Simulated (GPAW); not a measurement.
**Dielectric function and optical constants of MnO2 (Pyrolusite)**

Aim: the dielectric function of MnO2 (Pyrolusite), and the optical constants that follow from it.

Method: DFT, PBE, plane-wave PAW (GPAW data sets), scalar-relativistic, RPA, optical limit, in GPAW 26.7.0.

## 1. The structure

Symmetry: P4_2/mnm, No. 136, tetragonal system. The conventional cell has a = 4.398 Å, b = 4.398 Å, c = 2.873 Å, α = 90.00°, β = 90.00°, γ = 90.00°. Mn has 6 O at 1.88 to 1.90 Å nearest. Nearest to O lie 3 Mn at 1.88 to 1.90 Å. Farther neighbours and most contacts between anions are not listed.

As a file:

```cif
data_structure
_symmetry_space_group_name_H-M 'P4_2/mnm'
_symmetry_Int_Tables_number 136
_cell_length_a 4.3983
_cell_length_b 4.3983
_cell_length_c 2.8730
_cell_angle_alpha 90.000
_cell_angle_beta 90.000
_cell_angle_gamma 90.000
_cell_volume 55.58
loop_
_atom_site_label
_atom_site_type_symbol
_atom_site_symmetry_multiplicity
_atom_site_Wyckoff_symbol
_atom_site_fract_x
_atom_site_fract_y
_atom_site_fract_z
_atom_site_occupancy
Mn1 Mn 2 a 0.50000 0.50000 0.50000 1
O1 O 4 f 0.80515 0.19485 0.50000 1
```

## 2. Bands for the response

The response needs many more empty bands than the density does.

This step: DFT, PBE, plane-wave PAW (GPAW data sets), scalar-relativistic, bands at fixed density (GPAW 26.7.0).

nscf.py reads:

```python
from ase.dft.bandgap import bandgap
from gpaw import GPAW, FermiDirac

calc = GPAW('gs.gpw').fixed_density(kpts={'size': (8, 8, 12), 'gamma': True}, nbands=55, convergence={'bands': 49},
                                    occupations=FermiDirac(0.05), txt='nscf.txt')
print('gap (eV)', bandgap(calc, output=None)[0])
print('direct gap (eV)', bandgap(calc, direct=True, output=None)[0])
calc.write('full.gpw', mode='all')
```

Run with:

```bash
> OMP_NUM_THREADS=1 python nscf.py
```

Numbers of over 12 decimals in the logs are rounded to 6 here.

Log:

```text
Diagonalizing LCAO Hamiltonian
Converting LCAO to pw mode
convergence criteria:
- Maximum integral of absolute [eigenst]ate change: 4e-08 eV^2 / valence electron
maximum number of iterations: 150

SCF iterations
|iter     |      energy | eigst |  dens |  magmom |
|iter:   1||             | +2.34 |       |  +5.9908|
|iter:   2||             | +1.13 |       |  +5.9908|
|iter:   3||             | -0.11 |       |  +5.9908|
|iter:   4||             | -1.42 |       |  +5.9908|
|iter:   5||             | -2.42 |       |  +5.9908|
|iter:   6||             | -3.46 |       |  +5.9908|
|iter:   7||             | -4.32 |       |  +5.9908|
|iter:   8||             | -5.22 |       |  +5.9908|
|iter:   9||             | -6.07 |       |  +5.9908|
|iter:  10||             | -6.93 |       |  +5.9908|
|iter:  11||             | -7.68c|       |  +5.9908|
SCF steps: 11
  __  _  _
 | _ |_)|_||  |
 |__||  | ||/\| - 26.7.0

Versions:
  Python: 3.12.14
  ASE:    3.29.0
  Numpy:  2.5.5
  Scipy:  1.18.1
  Libxc:  7.0.0

Input parameters:
  mode=PW(ecut=450.000000),
  convergence={'bands': 49},
  gpts=array([24, 24, 15]),
  kpts=MonkhorstPack(size=(8, 8, 12), gamma=True),
  maxiter=150,
  nbands=55,
  occupations=Occupations(name='fermi-dirac', width=0.05, fixmagmom=False),
  parallel={},
  xc=XC(name='PBE')

--- standard output ---
gap (eV) 0.0
direct gap (eV) 0.0
```

The job ended after 5.3 min (1 thread of Arm Neoverse V2, shared host; peak memory 0.55 GiB).

## 3. Dielectric function, RPA

Transitions between filled and empty bands, summed over the zone, give the optical response, so mesh, band count and broadening shape it.

The induced potential is part of this response.

This step: DFT, PBE, plane-wave PAW (GPAW data sets), scalar-relativistic, RPA, optical limit (GPAW 26.7.0).

df.py reads:

```python
from gpaw.response.df import DielectricFunction

df = DielectricFunction('full.gpw', frequencies={'type': 'nonlinear', 'domega0': 0.03, 'omega2': 8},
                        ecut=50,
                        eta=0.2,
                        nbands=49,
                        rate=0.05,
                        txt='df.txt')
for direction in ['x', 'z']:
    df.get_dielectric_function(xc='RPA', direction=direction, filename=f'df_{direction}.csv')
```

Run with:

```bash
> OMP_NUM_THREADS=1 python df.py
```

Log:

```text
Using integrator: PointIntegrator
NonLinearFrequencyDescriptor(from 0.000 to 110.490 eV, 549 points)
Nonperiodic BCs:  [False False False]
Using integrator: PointIntegrator
NonLinearFrequencyDescriptor(from 0.000 to 110.490 eV, 549 points)
Nonperiodic BCs:  [False False False]
Using integrator: PointIntegrator

Calculating chi0 body with:
    Ground state adapter containing:
    Number of spins: 2
    Number of kpoints: 768
    Number of irreducible kpoints: 147
    Number of completely occupied states: 23
    Number of partially occupied states: 32

    Linear response parametrization:
    q_c: [0.0, 0.0, 0.0]
    Number of frequency points: 549
    Planewave cutoff: 50.0
    Number of bands: 49
    Number of planewaves: 47
    Broadening (eta): 0.2

Integrating chi0 body.

Symmetries of q_c:
    Direct symmetries (Uq -> q): 8
    Indirect symmetries (TUq -> q): 0
In total 8 allowed symmetries.

147 groups of equivalent kpoints. 80.859375% reduction.

Integral kind: spectral function

Calculating chi0 optical extensions with:
    Ground state adapter containing:
    Number of spins: 2
    Number of kpoints: 768
    Number of irreducible kpoints: 147
    Number of completely occupied states: 23
    Number of partially occupied states: 32

    Linear response parametrization:
    Number of frequency points: 549
    Planewave cutoff: 50.0
    Number of bands: 49
    Number of planewaves: 47
    Broadening (eta): 0.2
Integrating chi0 head and wings.

Symmetries of q_c:
    Direct symmetries (Uq -> q): 8
    Indirect symmetries (TUq -> q): 0
In total 8 allowed symmetries.

147 groups of equivalent kpoints. 80.859375% reduction.

Integral kind: spectral function wings

Calculating drude chi0 with:
    Number of frequency points:549
    Plasma frequency decay rate: 0.05 eV

    Ground state adapter containing:
    Number of spins: 2
    Number of kpoints: 768
    Number of irreducible kpoints: 147
    Number of completely occupied states: 23
    Number of partially occupied states: 32

Symmetries of q_c:
    Direct symmetries (Uq -> q): 8
    Indirect symmetries (TUq -> q): 0
In total 8 allowed symmetries.

147 groups of equivalent kpoints. 80.859375% reduction.

Integral kind: intraband
Plasma frequency:
[[0.43+0.j 0.01+0.j 0.  +0.j]
 [0.01+0.j 0.43+0.j 0.  +0.j]
 [0.  +0.j 0.  +0.j 0.47+0.j]]
```

Run time: 84 s. Hardware: 1 thread; peak memory 0.32 GiB.

Sum at mesh points, not converged in k. The Im ε by photon energy; read off at these points:

| photon energy (eV) | E ∥ x | E ∥ z |
| --- | --- | --- |
| 1.0 | 1.39 | 1.63 |
| 2.0 | 7.57 | 7.56 |
| 2.4 | 8.28 | 8.44 |
| 3.0 | 7.30 | 8.77 |
| 4.0 | 6.61 | 8.75 |
| 4.3 | 6.55 | 9.06 |
| 5.0 | 6.61 | 7.42 |
| 6.0 | 4.88 | 6.58 |
| 7.0 | 3.31 | 5.99 |
| 8.0 | 1.66 | 2.50 |
| 9.0 | 1.14 | 1.14 |
| 10.0 | 0.910 | 0.706 |
| 11.0 | 0.823 | 0.543 |
| 12.0 | 0.992 | 0.775 |
| 13.0 | 1.05 | 0.715 |
| 14.0 | 1.30 | 0.978 |
| 15.0 | 1.27 | 1.19 |
| 16.0 | 1.47 | 1.58 |
| 17.0 | 1.40 | 1.95 |
| 18.0 | 1.52 | 1.99 |
| 19.0 | 1.67 | 1.93 |
| 20.0 | 1.82 | 1.68 |
| 20.3 | 1.87 | 1.69 |
| 21.0 | 1.71 | 1.61 |
| 22.0 | 1.53 | 1.23 |
| 23.0 | 1.31 | 1.54 |
| 24.0 | 1.36 | 1.27 |

Values under 1 per cm are given as 1; sum at mesh points, not converged in k. Table of absorption coefficient by photon energy:

| photon energy (eV) | E ∥ x (1/cm) | E ∥ z (1/cm) |
| --- | --- | --- |
| 1 | 21306 | 24270 |
| 2 | 2.3e5 | 2.1e5 |
| 3 | 4.1e5 | 4.5e5 |
| 4 | 5.8e5 | 6.7e5 |
| 5 | 8.2e5 | 8.8e5 |
| 6 | 9.6e5 | 1.1e6 |
| 7 | 1.1e6 | 1.4e6 |
| 8 | 8.9e5 | 1.3e6 |
| 9 | 6.5e5 | 1.1e6 |
| 10 | 5.1e5 | 7.0e5 |
| 11 | 4.3e5 | 3.9e5 |
| 12 | 4.8e5 | 4.4e5 |
| 13 | 5.5e5 | 4.1e5 |
| 14 | 7.0e5 | 5.5e5 |
| 15 | 7.5e5 | 6.6e5 |
| 16 | 9.7e5 | 9.4e5 |
| 17 | 9.5e5 | 1.2e6 |
| 18 | 1.1e6 | 1.4e6 |
| 19 | 1.3e6 | 1.7e6 |
| 20 | 1.5e6 | 1.6e6 |
| 21 | 1.7e6 | 1.7e6 |
| 22 | 1.8e6 | 1.6e6 |
| 23 | 1.7e6 | 1.9e6 |
| 24 | 1.8e6 | 2.0e6 |

Sum at mesh points, not converged in k. The reflectivity at normal incidence by photon energy; read off at these points:

| photon energy (eV) | E ∥ x (%) | E ∥ z (%) |
| --- | --- | --- |
| 1.0 | 28.9 | 31.1 |
| 2.0 | 33.6 | 34.8 |
| 3.0 | 30.4 | 33.9 |
| 4.0 | 29.0 | 34.0 |
| 5.0 | 31.1 | 33.5 |
| 6.0 | 30.9 | 33.4 |
| 6.7 | 35.3 | 38.0 |
| 7.0 | 34.3 | 40.4 |
| 8.0 | 29.4 | 48.6 |
| 9.0 | 14.7 | 45.8 |
| 10.0 | 6.90 | 26.9 |
| 11.0 | 3.42 | 5.15 |
| 12.0 | 4.21 | 2.99 |
| 13.0 | 4.60 | 2.52 |
| 14.0 | 6.11 | 4.17 |
| 15.0 | 5.97 | 5.50 |
| 16.0 | 7.68 | 7.89 |
| 17.0 | 6.90 | 10.5 |
| 18.0 | 7.85 | 11.5 |
| 19.0 | 8.99 | 14.5 |
| 20.0 | 11.4 | 12.9 |
| 21.0 | 13.1 | 14.1 |
| 22.0 | 14.0 | 13.6 |
| 23.0 | 12.6 | 14.4 |
| 24.0 | 13.8 | 20.0 |

Sum at mesh points, not converged in k. The Im ε, E ∥ x by photon energy; read off at these points:

| photon energy (eV) | without local fields | with local fields |
| --- | --- | --- |
| 1.0 | 1.42 | 1.39 |
| 2.0 | 7.78 | 7.57 |
| 2.4 | 8.71 | 8.28 |
| 3.0 | 7.52 | 7.30 |
| 4.0 | 6.84 | 6.61 |
| 5.0 | 6.73 | 6.61 |
| 6.0 | 5.04 | 4.88 |
| 7.0 | 3.43 | 3.31 |
| 8.0 | 1.53 | 1.66 |
| 9.0 | 1.02 | 1.14 |
| 10.0 | 0.783 | 0.910 |
| 11.0 | 0.737 | 0.823 |
| 12.0 | 0.999 | 0.992 |
| 13.0 | 1.09 | 1.05 |
| 14.0 | 1.39 | 1.30 |
| 15.0 | 1.46 | 1.27 |
| 16.0 | 1.59 | 1.47 |
| 17.0 | 1.58 | 1.40 |
| 18.0 | 1.79 | 1.52 |
| 19.0 | 2.10 | 1.67 |
| 19.7 | 2.28 | 1.85 |
| 20.0 | 2.19 | 1.82 |
| 21.0 | 1.77 | 1.71 |
| 22.0 | 1.50 | 1.53 |
| 23.0 | 1.22 | 1.31 |
| 24.0 | 1.17 | 1.36 |

Sum at mesh points, not converged in k. The loss function −Im 1/ε at q → 0 by energy loss; read off at these points:

| energy loss (eV) | E ∥ x | E ∥ z |
| --- | --- | --- |
| 1.0 | 0.0115 | 0.0107 |
| 2.0 | 0.0485 | 0.0411 |
| 3.0 | 0.0894 | 0.0694 |
| 4.0 | 0.123 | 0.0928 |
| 5.0 | 0.143 | 0.129 |
| 6.0 | 0.205 | 0.151 |
| 7.0 | 0.273 | 0.157 |
| 8.0 | 0.528 | 0.224 |
| 9.0 | 0.865 | 0.439 |
| 9.5 | 0.883 | 0.754 |
| 10.0 | 0.803 | 1.27 |
| 10.4 | 0.674 | 1.62 |
| 11.0 | 0.486 | 1.02 |
| 12.0 | 0.340 | 0.447 |
| 13.0 | 0.331 | 0.366 |
| 14.0 | 0.332 | 0.315 |
| 15.0 | 0.349 | 0.298 |
| 16.0 | 0.416 | 0.326 |
| 17.0 | 0.384 | 0.339 |
| 18.0 | 0.392 | 0.385 |
| 19.0 | 0.398 | 0.486 |
| 20.0 | 0.451 | 0.545 |
| 21.0 | 0.537 | 0.596 |
| 22.0 | 0.629 | 0.788 |
| 23.0 | 0.726 | 0.630 |
| 24.0 | 0.713 | 0.782 |

From ε follow the optical constants at some laser and lamp lines:

| wavelength (nm) | n x | k x | R (%) x | 1/α x | n z | k z | R (%) z | 1/α z |
| --- | --- | --- | --- | --- | --- | --- | --- | --- |
| 1550 | 3.21 | 0.146 | 27.7 | 845 nm | 3.42 | 0.171 | 30.1 | 720 nm |
| 1064 | 3.39 | 0.304 | 30.0 | 279 nm | 3.58 | 0.322 | 32.0 | 263 nm |
| 633 | 3.38 | 1.094 | 33.7 | 46 nm | 3.56 | 1.048 | 34.9 | 48 nm |
| 450 | 2.71 | 1.328 | 30.2 | 27 nm | 3.11 | 1.397 | 34.0 | 26 nm |
| 405 | 2.66 | 1.377 | 30.4 | 23 nm | 3.00 | 1.468 | 33.9 | 22 nm |
| 248 | 2.05 | 1.614 | 31.1 | 12 nm | 2.13 | 1.738 | 33.5 | 11 nm |
| 193 | 1.45 | 1.652 | 33.6 | 9.3 nm | 1.73 | 1.906 | 37.6 | 8.1 nm |

A polished face would reflect 34 % of daylight and look grey (CIE x = 0.317, y = 0.335 under D65).

## 4. What came out

**Reading.** At this level (PBE, RPA) MnO2 is a metal. The mesh is too coarse to trust the carriers' weight, the reflectivity or the colour to better than tens of per cent. A polished face would reflect 34 % of daylight and look grey (CIE x = 0.317, y = 0.335 under D65). The carriers' damping of 0.05 eV is typed, not computed; it shapes the response at the lowest energies. The magnetic state comes from one start and need not be the lowest. The curves end at 24 eV, about where the summed bands run out. In this version of GPAW the matrix elements of the optical limit are incomplete, which can lower ε − 1 by up to a tenth where first-row anions or d states rule, and shift it by more in d metals. GPAW's carrier term has the form −ωp²/(ω + i·rate)², which damps like twice the rate and fails at low energy, so the curves leave the lowest energies out. The sum runs over mesh points 0.18 Å⁻¹ apart with no interpolation, so peaks are partly noise of the mesh, and the Drude plasma energy, a sum over the Fermi surface, isn't converged. Besides steps told in other documents, this task had 1 step that the program refused or didn't finish; those not told in a step above aren't shown.

[Machine, clock and banner lines and Python warnings are left out of the logs.]

[Logs are printed without paths, hosts, clocks, repeated set-up lines and the standing remarks that a program may print on its own settings, such as how far it seeks lower states.]

[Hosts, paths, dates, database ids (printed as entryN), source tags and the programs' standing remarks are cut or masked in the printed files.]
